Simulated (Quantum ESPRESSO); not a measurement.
# Bands by layer and vacuum level of monolayer Sc2CCl2, part 7 of 9

How far below the vacuum do the levels of monolayer Sc2CCl2 lie, and where along the normal do they sit?

Quantum ESPRESSO 7.5; DFT, PBEsol, plane waves, ultrasoft GBRV pseudopotentials, scalar-relativistic.

So far. Step 2 (The crystal that the slab is cut from): At this level the gap is 0.82 eV on the k-mesh of the self-consistent run, which can miss the band edges.

**8. Before relaxation: self-consistent run**

The unrelaxed cell shows how much of the result comes from relaxation.

Input file scf.in:

```
&control
  calculation = 'scf'
  prefix = 'pes'
  outdir = './tmp'
  pseudo_dir = './pp'
  tprnfor = .true.
/
&system
  ibrav = 0
  nat = 5
  ntyp = 3
  ecutwfc = 40.0
  ecutrho = 200.0
  occupations = 'smearing'
  nbnd = 28
  smearing = 'fd'
  degauss = 0.00147
/
&electrons
  conv_thr = 3e-08
  mixing_beta = 0.3
  electron_maxstep = 120
  mixing_mode = 'local-TF'
/
ATOMIC_SPECIES
Cl 35.4500 cl_pbesol_v1.4.uspp.F.UPF
Sc 44.9559 sc_pbesol_v1.uspp.F.UPF
C 12.0110 c_pbesol_v1.2.uspp.F.UPF
CELL_PARAMETERS angstrom
 3.443929292 0.000000000 0.000000000
 -1.721964646 2.982530256 0.000000000
 0.000000000 0.000000000 20.791038569
ATOMIC_POSITIONS crystal
Cl 0.333333333 0.666666667 0.639267660
Sc 0.666666667 0.333333333 0.559165816
C 0.000000000 0.000000000 0.500000000
Sc 0.333333333 0.666666667 0.440834184
Cl 0.666666667 0.333333333 0.360732340
K_POINTS automatic
12 12 1 0 0 0
```

The run is started by

```
OMP_NUM_THREADS=1 mpirun -n 4 pw.x -nk 4 -in scf.in > scf.out
```

Log:

```text
[banner, memory and clock lines left out]
Program PWSCF v.7.5 starts

          URL

     Message from routine setup:
     using ibrav=0 with symmetry is DISCOURAGED, use correct ibrav instead

     G-vector sticks info

     bravais-lattice index     =            0
     lattice parameter (alat)  =       6.5081  a.u.
     unit-cell volume          =    1441.1589 (a.u.)^3
     number of atoms/cell      =            5
     number of atomic types    =            3
     number of electrons       =        40.00
     number of Kohn-Sham states=           28
     kinetic-energy cutoff     =      40.0000  Ry
     charge density cutoff     =     200.0000  Ry
     scf convergence threshold =      3.0E-08
     mixing beta               =       0.3000
     number of iterations used =            8  local-TF  mixing
     Exchange-correlation= SLA  PW   PSX  PSC
                           (   1   4  10   8   0   0   0)

     celldm(1)=   6.508083  celldm(2)=   0.000000  celldm(3)=   0.000000
     celldm(4)=   0.000000  celldm(5)=   0.000000  celldm(6)=   0.000000

     crystal axes: (cart. coord. in units of alat)
               a(1) = (   1.000000   0.000000   0.000000 )
               a(2) = (  -0.500000   0.866025   0.000000 )
               a(3) = (   0.000000   0.000000   6.037011 )

     reciprocal axes: (cart. coord. in units 2 pi/alat)
               b(1) = (  1.000000  0.577350 -0.000000 )
               b(2) = (  0.000000  1.154701  0.000000 )
               b(3) = (  0.000000 -0.000000  0.165645 )

     PseudoPot. # 1 for Cl read from file:
     ./pp/cl_pbesol_v1.4.uspp.F.UPF
     Pseudo is Ultrasoft + core correction, Zval =  7.0
     Generated by new atomic code, or converted to UPF format
     Using radial grid of  909 points,  6 beta functions with:
                l(1) =   0
                l(2) =   0
                l(3) =   1
                l(4) =   1
                l(5) =   2
                l(6) =   2
     Q(r) pseudized with  8 coefficients,  rinner =    1.300   1.300   1.300
                                                       1.300   1.300

     PseudoPot. # 2 for Sc read from file:
     ./pp/sc_pbesol_v1.uspp.F.UPF
     Pseudo is Ultrasoft + core correction, Zval = 11.0
     Generated by new atomic code, or converted to UPF format
     Using radial grid of  849 points,  6 beta functions with:
                l(1) =   0
                l(2) =   0
                l(3) =   1
                l(4) =   1
                l(5) =   2
                l(6) =   2
     Q(r) pseudized with  6 coefficients,  rinner =    1.200   1.200   1.200
                                                       1.200   1.200

     PseudoPot. # 3 for C  read from file:
     ./pp/c_pbesol_v1.2.uspp.F.UPF
     Pseudo is Ultrasoft + core correction, Zval =  4.0
     Generated by new atomic code, or converted to UPF format
     Using radial grid of  721 points,  4 beta functions with:
                l(1) =   0
                l(2) =   0
                l(3) =   1
                l(4) =   1
     Q(r) pseudized with  8 coefficients,  rinner =    1.100   1.100   1.100

     atomic species   valence    mass     pseudopotential
     Cl                7.00    35.45000     Cl( 1.00)
     Sc               11.00    44.95590     Sc( 1.00)
     C                 4.00    12.01100     C ( 1.00)

     12 Sym. Ops., with inversion, found

   Cartesian axes

     site n.     atom                  positions (alat units)
         1        Cl     tau(   1) = (  -0.0000000   0.5773503   3.8592658  )
         2        Sc     tau(   2) = (   0.5000000   0.2886751   3.3756901  )
         3        C      tau(   3) = (   0.0000000   0.0000000   3.0185054  )
         4        Sc     tau(   4) = (  -0.0000000   0.5773503   2.6613208  )
         5        Cl     tau(   5) = (   0.5000000   0.2886751   2.1777451  )

     number of k points=    19  Fermi-Dirac smearing, width (Ry)=  0.0015
                       cart. coord. in units 2pi/alat
        k(    1) = (   0.0000000   0.0000000   0.0000000), wk =   0.0138889
        k(    2) = (   0.0000000   0.0962250   0.0000000), wk =   0.0833333
        k(    3) = (   0.0000000   0.1924501   0.0000000), wk =   0.0833333
        k(    4) = (   0.0000000   0.2886751   0.0000000), wk =   0.0833333
        k(    5) = (   0.0000000   0.3849002   0.0000000), wk =   0.0833333
        k(    6) = (   0.0000000   0.4811252   0.0000000), wk =   0.0833333
        k(    7) = (   0.0000000  -0.5773503   0.0000000), wk =   0.0416667
        k(    8) = (   0.0833333   0.1443376   0.0000000), wk =   0.0833333
        k(    9) = (   0.0833333   0.2405626   0.0000000), wk =   0.1666667
        k(   10) = (   0.0833333   0.3367877   0.0000000), wk =   0.1666667
        k(   11) = (   0.0833333   0.4330127   0.0000000), wk =   0.1666667
        k(   12) = (   0.0833333   0.5292377   0.0000000), wk =   0.1666667
        k(   13) = (   0.1666667   0.2886751   0.0000000), wk =   0.0833333
        k(   14) = (   0.1666667   0.3849002   0.0000000), wk =   0.1666667
        k(   15) = (   0.1666667   0.4811252   0.0000000), wk =   0.1666667
        k(   16) = (   0.1666667   0.5773503   0.0000000), wk =   0.0833333
        k(   17) = (   0.2500000   0.4330127   0.0000000), wk =   0.0833333
        k(   18) = (   0.2500000   0.5292377   0.0000000), wk =   0.1666667
        k(   19) = (   0.3333333   0.5773503   0.0000000), wk =   0.0277778

     Dense  grid:    68967 G-vectors     FFT dimensions: (  30,  30, 180)

     Smooth grid:    49173 G-vectors     FFT dimensions: (  27,  27, 160)

     Check: negative core charge=   -0.000002

     Initial potential from superposition of free atoms

     starting charge      39.9954, renormalised to      40.0000

     negative rho (up, down):  3.117E-02 0.000E+00
     Starting wfcs are   38 randomized atomic wfcs

     per-process dynamical memory:    68.8 Mb

     Self-consistent Calculation

     iteration #  1     ecut=    40.00 Ry     beta= 0.30
     Davidson diagonalization with overlap
     ethr =  1.00E-02,  avg # of iterations =  2.0

     negative rho (up, down):  3.066E-02 0.000E+00

     total energy              =    -267.03898391 Ry
     estimated scf accuracy    <       1.32157438 Ry

     iteration #  2     ecut=    40.00 Ry     beta= 0.30
     Davidson diagonalization with overlap
     ethr =  3.30E-03,  avg # of iterations =  1.0

     negative rho (up, down):  3.034E-02 0.000E+00

     total energy              =    -266.88571142 Ry
     estimated scf accuracy    <       0.68645164 Ry

     iteration #  3     ecut=    40.00 Ry     beta= 0.30
[...]
Davidson diagonalization with overlap
     ethr =  4.04E-07,  avg # of iterations =  1.9

     negative rho (up, down):  3.098E-02 0.000E+00

     total energy              =    -266.95605724 Ry
     estimated scf accuracy    <       0.00013898 Ry

     iteration # 13     ecut=    40.00 Ry     beta= 0.30
     Davidson diagonalization with overlap
     ethr =  3.47E-07,  avg # of iterations =  4.0

     negative rho (up, down):  3.125E-02 0.000E+00

     total energy              =    -266.95607421 Ry
     estimated scf accuracy    <       0.00003514 Ry

     iteration # 14     ecut=    40.00 Ry     beta= 0.30
     Davidson diagonalization with overlap
     ethr =  8.79E-08,  avg # of iterations =  4.0

     negative rho (up, down):  3.109E-02 0.000E+00

     total energy              =    -266.95608661 Ry
     estimated scf accuracy    <       0.00001163 Ry

     iteration # 15     ecut=    40.00 Ry     beta= 0.30
     Davidson diagonalization with overlap
     ethr =  2.91E-08,  avg # of iterations =  2.0

     negative rho (up, down):  3.098E-02 0.000E+00

     total energy              =    -266.95608583 Ry
     estimated scf accuracy    <       0.00000477 Ry

     iteration # 16     ecut=    40.00 Ry     beta= 0.30
     Davidson diagonalization with overlap
     ethr =  1.19E-08,  avg # of iterations =  4.1

     negative rho (up, down):  3.100E-02 0.000E+00

     total energy              =    -266.95608693 Ry
     estimated scf accuracy    <       0.00000030 Ry

     iteration # 17     ecut=    40.00 Ry     beta= 0.30
     Davidson diagonalization with overlap
     ethr =  7.46E-10,  avg # of iterations =  4.9

     negative rho (up, down):  3.100E-02 0.000E+00

     total energy              =    -266.95608710 Ry
     estimated scf accuracy    <       0.00000017 Ry

     iteration # 18     ecut=    40.00 Ry     beta= 0.30
     Davidson diagonalization with overlap
     ethr =  4.24E-10,  avg # of iterations =  1.1

     negative rho (up, down):  3.102E-02 0.000E+00

     total energy              =    -266.95608706 Ry
     estimated scf accuracy    <       0.00000013 Ry

     iteration # 19     ecut=    40.00 Ry     beta= 0.30
     Davidson diagonalization with overlap
     ethr =  3.17E-10,  avg # of iterations =  4.6

     negative rho (up, down):  3.102E-02 0.000E+00

     total energy              =    -266.95608709 Ry
     estimated scf accuracy    <       0.00000003 Ry

     iteration # 20     ecut=    40.00 Ry     beta= 0.30
     Davidson diagonalization with overlap
     ethr =  7.53E-11,  avg # of iterations =  3.8

     negative rho (up, down):  3.102E-02 0.000E+00

     End of self-consistent calculation

          k = 0.0000 0.0000 0.0000 (  6235 PWs)   bands (ev):

   -48.5284 -48.4819 -27.4275 -27.1612 -27.1544 -27.1544 -27.1116 -27.1116
   -15.7927 -15.7616  -9.0792  -4.9022  -3.9954  -2.7949  -2.7949  -2.6175
    -2.6175  -1.2353  -0.3399  -0.3399   2.0974   2.0974   2.3882   3.5052
     3.5052   3.5657   3.5657   3.6122

          k = 0.0000 0.0962 0.0000 (  6213 PWs)   bands (ev):

   -48.5261 -48.4810 -27.4216 -27.1912 -27.1600 -27.1414 -27.1252 -27.1128
   -15.7563 -15.7283  -9.0249  -4.8266  -4.0455  -2.9095  -2.8742  -2.8125
    -2.6574  -1.1931  -0.5743  -0.3989   1.9713   2.2123   2.4557   3.4282
     3.5202   3.5329   3.6426   3.8798

          k = 0.0000 0.1925 0.0000 (  6185 PWs)   bands (ev):

   -48.5198 -48.4788 -27.4061 -27.2419 -27.1745 -27.1647 -27.1337 -27.1170
   -15.6556 -15.6354  -8.8737  -4.6221  -4.1532  -3.4657  -3.2766  -2.8697
    -2.7656  -1.1539  -1.0190  -0.5139   1.6111   2.5079   2.6465   3.3922
     3.5054   3.6090   3.8440   4.4269

          k = 0.0000 0.2887 0.0000 (  6179 PWs)   bands (ev):

   -48.5107 -48.4761 -27.3894 -27.3029 -27.2082 -27.1930 -27.1360 -27.1239
   -15.5152 -15.5042  -8.6583  -4.3626  -4.2520  -4.1342  -3.8320  -2.9660
    -2.9102  -1.4437  -1.1171  -0.5971   1.1828   2.9007   2.9046   3.5055
     3.5764   3.7299   4.0909   4.9680

          k = 0.0000 0.3849 0.0000 (  6152 PWs)   bands (ev):

   -48.5009 -48.4742 -27.3908 -27.3551 -27.2349 -27.2107 -27.1442 -27.1317
   -15.3709 -15.3673  -8.4258  -4.7405  -4.5887  -4.1857  -4.0173  -3.0819
    -3.0457  -1.7714  -1.1000  -0.6279   0.8163   3.2534   3.3294   3.5394
     3.8584   3.8953   4.3021   5.2860

          k = 0.0000 0.4811 0.0000 (  6128 PWs)   bands (ev):

   -48.4928 -48.4737 -27.4196 -27.3793 -27.2340 -27.2232 -27.1559 -27.1377
[...]
4.0488   4.1936   4.4425   5.2001

          k = 0.0000-0.5774 0.0000 (  6126 PWs)   bands (ev):

[...]
4.2439   4.2783   4.4970   5.0019

          k = 0.0833 0.1443 0.0000 (  6191 PWs)   bands (ev):

[...]
3.4973   3.5885   3.7314   4.2784

          k = 0.0833 0.2406 0.0000 (  6195 PWs)   bands (ev):

[...]
3.5925   3.6979   3.9250   4.7929

          k = 0.0833 0.3368 0.0000 (  6156 PWs)   bands (ev):

[...]
3.7361   3.8992   4.1777   5.1962

          k = 0.0833 0.4330 0.0000 (  6153 PWs)   bands (ev):

[...]
3.9591   4.1097   4.3890   5.2967

          k = 0.0833 0.5292 0.0000 (  6125 PWs)   bands (ev):

[...]
4.2471   4.2797   4.4797   5.1445

          k = 0.1667 0.2887 0.0000 (  6175 PWs)   bands (ev):

[...]
3.8139   3.9845   3.9984   5.1386

          k = 0.1667 0.3849 0.0000 (  6159 PWs)   bands (ev):

[...]
3.9505   4.2226   4.3455   5.3174

          k = 0.1667 0.4811 0.0000 (  6139 PWs)   bands (ev):

[...]
4.0213   4.3793   4.6039   5.2753

          k = 0.1667 0.5774 0.0000 (  6132 PWs)   bands (ev):

[...]
4.2391   4.2580   4.7058   5.2289

          k = 0.2500 0.4330 0.0000 (  6145 PWs)   bands (ev):

[...]
-15.2246 -15.2244  -8.1708  -4.8292  -4.7851  -3.9812  -3.9009  -3.8356
    -3.7850  -1.9153  -1.3744  -0.9874   2.1278   2.2330   3.6648   3.8946
     3.9352   4.3926   4.7778   5.3192

          k = 0.2500 0.5292 0.0000 (  6149 PWs)   bands (ev):

   -48.4835 -48.4755 -27.3856 -27.3625 -27.3142 -27.2201 -27.1833 -27.1582
   -15.1704 -15.1698  -8.0687  -4.8791  -4.8317  -4.1289  -4.0948  -3.8621
    -3.8013  -1.9798  -1.5673  -0.9176   2.0859   2.8107   3.5202   3.7815
     3.9910   4.2526   5.0739   5.1802

          k = 0.3333 0.5774 0.0000 (  6114 PWs)   bands (ev):

   -48.4787 -48.4787 -27.3572 -27.3572 -27.3513 -27.2302 -27.1718 -27.1718
   -15.1502 -15.1502  -8.0325  -4.6545  -4.6476  -4.4516  -4.4516  -3.7990
    -3.7990  -1.8378  -1.8378  -0.8851   2.6059   2.9080   2.9080   3.9605
     4.0094   4.0094   5.1114   5.4106

     the Fermi energy is     0.0918 ev

!    total energy              =    -266.95608710 Ry
     estimated scf accuracy    <          3.0E-10 Ry
     smearing contrib. (-TS)   =      -0.00000000 Ry
     internal energy E=F+TS    =    -266.95608710 Ry

     The total energy is F=E-TS. E is the sum of the following terms:
     one-electron contribution =   -1666.93107947 Ry
     hartree contribution      =     835.65054552 Ry
     xc contribution           =     -48.76926770 Ry
     ewald contribution        =     613.09371455 Ry

     convergence has been achieved in  20 iterations

     negative rho (up, down):  3.102E-02 0.000E+00

     Forces acting on atoms (cartesian axes, Ry/au):

     atom    1 type  1   force =     0.00000000    0.00000000   -0.00870449
     atom    2 type  2   force =     0.00000000    0.00000000   -0.00148012
     atom    3 type  3   force =     0.00000000   -0.00000000    0.00000000
     atom    4 type  2   force =     0.00000000    0.00000000    0.00148012
     atom    5 type  1   force =     0.00000000    0.00000000    0.00870449

     Total force =     0.012487     Total SCF correction =     0.000034

     XML data file, charge density, pseudopotentials, collected wavefunctions

                                        0.00s GPU  (     425 calls)
```

Wall time 54 s (4 MPI ranks of Intel Xeon Platinum 8259CL at 2.50GHz (Skylake/Cascade Lake), shared host); 3.6 min of CPU time.

Numbers from this step:

| Item | Value |
| --- | --- |
| free energy | -3632.1226 eV |
| Fermi energy | 0.09179 eV |
| gap on the k-mesh | 0.8293 eV |

For the gap on the k-mesh, step 4 gave 0.758 eV; this run, with another cell, gives 0.829 eV.

**9. Before relaxation: planar potential**

pp.x writes the bare plus Hartree potential and average.x takes its planar mean, whose flat part in the vacuum is the vacuum level.

Input file pp.in:

```
&inputpp
  prefix = 'pes'
  outdir = './tmp'
  filplot = 'v.dat'
  plot_num = 11
/
```

Input file average.in:

```
1
v.dat
1.0
400
3
3.779
```

The run is started by

```
OMP_NUM_THREADS=1 pp.x -in pp.in > pp.out
OMP_NUM_THREADS=1 average.x < average.in > average.out
```

Log:

```text
[banner, memory and clock lines left out]
Program POST-PROC v.7.5 starts

          URL

     ./tmp/pes.save/

     IMPORTANT: XC functional enforced from input :
     Exchange-correlation= PBESOL
                           (   1   4  10   8   0   0   0)
     Any further DFT definition will be discarded
     Please, verify this is what you really want

     G-vector sticks info

     Check: negative core charge=   -0.000002

     negative rho (up, down):  3.102E-02 0.000E+00

     Calling punch_plot, plot_num =  11
     Writing data to file  v.dat
     Message from routine chdens:
     namelist plot not found or invalid, exiting
```

It took 4.2 s on 1 MPI rank.

This step gave:

```yaml
ionisation_potential_upper_face: 5.961 eV
upper_vacuum_level_less_the_lowest_empty_level_kohn_sham_affinity: 5.131 eV
ionisation_potential_lower_face: 5.961 eV
```

From the valence-band maximum. Table of planar mean, electrostatic potential by z:

```
z (Å)  planar mean, electrostatic potential (eV)
  0.0                                       5.96
  0.5                                       5.96
  1.0                                       5.96
  1.5                                       5.96
  2.0                                       5.96
  2.5                                       5.96
  3.0                                       5.96
  3.5                                       5.96
  4.0                                       5.96
  4.5                                       5.96
  5.0                                       5.95
  5.5                                       5.91
  6.0                                       5.71
  6.5                                       4.52
  7.0                                      -1.92
  7.5                                      -12.4
  8.0                                      -4.48
  8.5                                      -3.86
  9.0                                      -9.70
  9.5                                      -7.69
 10.0                                      -4.00
 10.5                                      -5.56
 11.0                                      -4.47
 11.5                                      -9.77
 12.0                                      -7.55
 12.5                                      -2.35
 13.0                                      -8.98
 13.5                                      -9.70
 14.0                                       2.04
 14.5                                       5.27
 15.0                                       5.84
 15.5                                       5.94
 16.0                                       5.96
 16.5                                       5.96
 17.0                                       5.96
 17.5                                       5.96
 18.0                                       5.96
 18.5                                       5.96
 19.0                                       5.96
 19.5                                       5.96
 20.0                                       5.96
 20.5                                       5.96
```

(Continued in part 8 of 9.)

[Logs are printed without paths, hosts, clocks, repeated set-up lines and the standing remarks that a program may print on its own settings, such as how far it seeks lower states.]

[Hosts, paths, dates, database ids (printed as entryN), source tags and the programs' standing remarks are cut or masked in the printed files.]

[Maps of the electrostatic potential energy from the unnamed code leave out the sawtooth potential of an applied field or a dipole correction, so their vacuum need not be flat; work functions include it.]
